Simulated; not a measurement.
An input for the program (BiPO4 (P2_1/m)):

```yaml
crystal:
  lattice:
    - [4.709, 0.0, 0.0]
    - [0.0, 7.073, 0.0]
    - [-0.5294454425, 0.0, 4.8421409029]
  atoms:
    - { symbol: Bi, position: [0.1651386475, 0.75, 0.1373473353] }
    - { symbol: Bi, position: [0.8348613525, 0.25, 0.8626526647] }
    - { symbol: P, position: [0.3076936841, 0.25, 0.3743770465] }
    - { symbol: P, position: [0.6923063159, 0.75, 0.6256229535] }
    - { symbol: O, position: [0.2364312772, 0.25, 0.6771670798] }
    - { symbol: O, position: [0.7635687228, 0.75, 0.3228329202] }
    - { symbol: O, position: [0.3654192407, 0.75, 0.6056673869] }
    - { symbol: O, position: [0.6345807593, 0.25, 0.3943326131] }
    - { symbol: O, position: [0.175100341, 0.4203599195, 0.2096468278] }
    - { symbol: O, position: [0.824899659, 0.9203599195, 0.7903531722] }
    - { symbol: O, position: [0.824899659, 0.5796400805, 0.7903531722] }
    - { symbol: O, position: [0.175100341, 0.0796400805, 0.2096468278] }
kpoints:
  mp_grid: { grid: [4, 2, 4] }
  band_path:
    path:
      - [0.0, 0.0, 0.0]
      - [0.0, 0.5, 0.0]
      - [0.0, 0.5, 0.5]
      - [0.0, 0.0, 0.5]
      - [-0.5, 0.0, 0.5]
      - [-0.5, 0.5, 0.5]
      - [-0.5, 0.5, 0.0]
      - [-0.5, 0.0, 0.0]
      - [0.0, 0.45, 0.5]
    npoints: 1
hamiltonian:
  xc: hse06
scf:
  occupations: { method: fixed }
  n_extra_bands: 16
magnetization:
  noncollinear: true
  spin_orbit: true
output:
  eigenvalues: true
```

```sh
dft run input.yaml --threads 16 --pin off --max-ram 82944MiB --backend cuda --events-out ev --progress --plain --runs-dir out --devices 1 --max-vram 78GiB
```

Question: Estimate wall time and host memory on 1 × NVIDIA GB200 (shared by 2 runs) with 16 threads of Arm Neoverse V2, shared host.

It took 34 s; on shared hardware allow 17 s to 68 s. Peak host memory was 3.1 GiB. The sizes that set the cost: 3135 plane waves a state, 20 irreducible k points and 16 SCF cycles.

Exact exchange couples every pair of k points and filled bands, so it costs far more than a semilocal run.

[Paths, hosts, dates, memory and timing lines, banners, echoed tables and standing remarks are left out of the program output.]

[Logs are printed without paths, hosts, clocks, repeated set-up lines and the standing remarks that a program may print on its own settings, such as how far it seeks lower states.]

[Runs of the session that timed out or met a known fault of the program may be left out.]

[Cells called generated may have been cut or substituted from an entry of the Crystallography Open Database or the Materials Project.]

[Hosts, paths, dates, database ids (printed as entryN), source tags and the programs' standing remarks are cut or masked in the printed files.]
